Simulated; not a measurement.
# A frame of ionic liquid ethylammonium methanesulfonate on Au(111) from 450 K (112 atoms): taking the cell apart: runs compared

How much energy holds the two parts of a frame of ionic liquid ethylammonium methanesulfonate on Au(111) from 450 K (112 atoms) together and how much does it hang on the functional?

Computed with an electronic-structure code: Kohn-Sham DFT, r2SCAN+D3(BJ), PAW (set soft_2), plane waves.

## Step 1: The cell as built

The cell holds 112 atoms: 36 Au, 12 C, 4 N, 44 H, 4 S and 12 O. Cell: a = 8.655 Å, b = 9.994 Å, c = 16.069 Å, α = 90.0°, β = 90.0°, γ = 90.0°. It derives from Au (Au(111), 3 layers of 3 x 4 atoms, a = 4.08 A). 4 ethylammonium, 4 methanesulfonate placed at random, at 1.24 g/cm³, on a fixed slab of Au(111), 3 layers of 3 x 4 atoms, a = 4.08 Å, filling the gap to the slab's periodic image; overlaps pushed apart, then 10 ps at 700 K with 12-6 metals of Heinz, Vaia, Farmer and Naik (J. Phys. Chem. C 112, 17281 (2008)); MMFF94 bonds, angles, torsions, charges and radii (Halgren, J. Comput. Chem. 17, 490 (1996)) in harmonic and 12-6 forms; charges of ions scaled by 0.8. Snapshot after 30 ps at 450 K and fixed volume. Regions: solid, 36 atoms (36 Au); liquid, 76 atoms (12 C, 4 N, 44 H, 4 S and 12 O).

Limits known from the start: The network of contacts between molecules at the start is that of the classical potential that made the cell, and needn't be the one that DFT or experiment would give. Spin–orbit coupling is left out, which matters for the levels of the heavy elements. The liquid is relaxed first, so the results are those of a frozen frame at zero temperature.

## Step 2: The reference run

The reference is a single point at the end of the relaxation.

The parts (lower: solid and upper: liquid) keep their atoms where they stand in it.

Its input, with most atom lines left out:

```yaml
crystal:
  lattice:
    - [8.65499, 0.0, 0.0]
    - [0.0, 9.99392, 0.0]
    - [0.0, 0.0, 16.06857]
  atoms:
    - { symbol: Au, position: [0.1726, 0.07944, 0.99433] }
    - { symbol: Au, position: [0.50608, 0.07983, 0.99521] }
    - { symbol: Au, position: [0.83922, 0.08197, 0.99935] }
    - { symbol: Au, position: [0.00555, 0.32965, 0.99841] }
    - { symbol: Au, position: [0.33842, 0.32882, 0.99448] }
    - { symbol: Au, position: [0.67136, 0.32908, 0.99827] }
    - { symbol: Au, position: [0.17303, 0.58068, 0.99531] }
    [... atom lines 8 to 112 left out ...]
kpoints:
  mp_grid: { grid: [2, 2, 1] }
hamiltonian:
  xc: r2scan
  dispersion: d3bj
scf:
  occupations: { method: fermi_dirac, width: 0.025 }
output:
  forces: true
  stress: true
  populations: true
  dos:
    method: { smearing: { sigma: 0.08 } }
    de: 0.1
    projected:
      site_lists:
        Au: [Au]
        C: [C]
        H: [H]
        "N": ["N"]
        O: [O]
        solid: [0, 1, 2, 3, 4, 5, 6, 7, 8, 9, 10, 11, 12, 13, 14, 15, 16, 17, 18, 19, 20, 21, 22, 23, 24, 25, 26, 27, 28, 29, 30, 31, 32, 33, 34, 35]
        liquid: [36, 37, 38, 39, 40, 41, 42, 43, 44, 45, 46, 47, 48, 49, 50, 51, 52, 53, 54, 55, 56, 57, 58, 59, 60, 61, 62, 63, 64, 65, 66, 67, 68, 69, 70, 71, 72, 73, 74, 75, 76, 77, 78, 79, 80, 81, 82, 83, 84, 85, 86, 87, 88, 89, 90, 91, 92, 93, 94, 95, 96, 97, 98, 99, 100, 101, 102, 103, 104, 105, 106, 107, 108, 109, 110, 111]
  eigenvalues: true
  write_density: true
  write_potential: true
  volumetric_format: npy
```

* free energy per atom: -4371.4626 eV/atom
* r.m.s. force component: 0.01721 eV/Å
* pressure: -2.361 GPa

7 levels are partly filled, by over 2 % (on the run's k-points): at this level the cell shows no clear gap.

## Step 3: The runs

Each row is one run, on 4 threads of Arm Neoverse V1, shared host. The free energy is the program's total, comparable only between runs with the same functional, potentials and atoms, or as a whole against its parts.

```
                                 run  atoms    outcome  ionic steps, all passes  free energy (eV)     time  host memory (GiB)
           Single point at the start    112  converged                        -       -489597.153  3.9 min                 11
                          Relaxation    112  converged                       22       -489603.807   61 min                 11
Single point at the relaxed geometry    112  converged                        -       -489603.807  6.6 min                 11
                The lower part alone     36  converged                        -       -473884.002  3.1 min                 11
                The upper part alone     76  converged                        -        -15716.395     76 s                7.3
                  Whole cell, PBE+D4    112  converged                        -       -489062.660  2.4 min                 11
                  Lower part, PBE+D4     36  converged                        -       -473385.924     57 s                7.4
                  Upper part, PBE+D4     76  converged                        -        -15674.007     19 s                4.4
            Whole cell, r2SCAN+rVV10    112  converged                        -       -489470.900  6.6 min                 11
            Lower part, r2SCAN+rVV10     36  converged                        -       -473764.267  4.2 min                 12
            Upper part, r2SCAN+rVV10     76  converged                        -        -15703.424  2.2 min                8.4
```

In some runs the program notes that it cut back its work space to fit the memory limit and the exchange-correlation potential is rough where the density is thin. Further notices: dispersion damping borrowed.

## Step 4: Interaction energy

Whole cell less its two parts, each frozen at the geometry of the whole and solved in the same cell with the same functional, so that energy zeros cancel. The upper part is 'liquid' and the lower part 'solid'. The nearest atoms of the two parts stand 2.40 Å apart. The face is 86.50 Å², and the periodic stack holds two interfaces.

```
   functional  interaction energy (eV)  of it, the added dispersion term (eV)  per area (meV/Å²)  per area (J/m²)  per atom of the upper part (meV)
r2SCAN+D3(BJ)                   -3.410                                 -2.511              -19.7            -0.32                             -44.9
       PBE+D4                   -2.729                                 -3.225              -15.8            -0.25                             -35.9
 r2SCAN+rVV10                   -3.209                                      -              -18.6            -0.30                             -42.2
```

## Step 5: Levels of whole and parts

```
      cell  gap (eV)  vacuum level at the upper face, over the highest filled level, or over E_F where no gap is given (eV)  moment (μB)
     whole                   -                                                                                                      -      no spin
lower part                   -                                                                                                   5.03      no spin
upper part                5.29                                                                                                      -      no spin
```

A dash marks a cell without a clear gap, or without a flat potential in the vacuum.

## Step 6: What came out

The parts bind with 19.7 meV/Å² (3.41 eV for the cell) at the level r2SCAN+D3(BJ). The added dispersion term contributes -2.511 eV, the functional itself -0.899 eV. At this one geometry the functionals range from -19.7 (r2SCAN+D3(BJ)) to -15.8 meV/Å² (PBE+D4).

**Limits.** The functionals run at their own default cutoffs. The k-mesh is coarse for these cells; its error cancels only in part between whole and parts. The parts are frozen, so the energy of their deformation isn't counted. The stress is far from hydrostatic: its diagonal is -3.9, -3.7, 0.5 GPa, compression counted positive. The pressure of -2.4 GPa shows the cell to be stretched for this functional.

The DFT runs together took 1.5 h of wall time.

[Logs are printed without paths, hosts, clocks, repeated set-up lines and the standing remarks that a program may print on its own settings, such as how far it seeks lower states.]

[Hosts, paths, dates, database ids (printed as entryN), source tags and the programs' standing remarks are cut or masked in the printed files.]

[The MMFF94 radii named for the starting cell were scaled by 0.96; in molecules described by MMFF94, hydrogen bound to N, O or S took a small fixed 12-6 site in their place.]
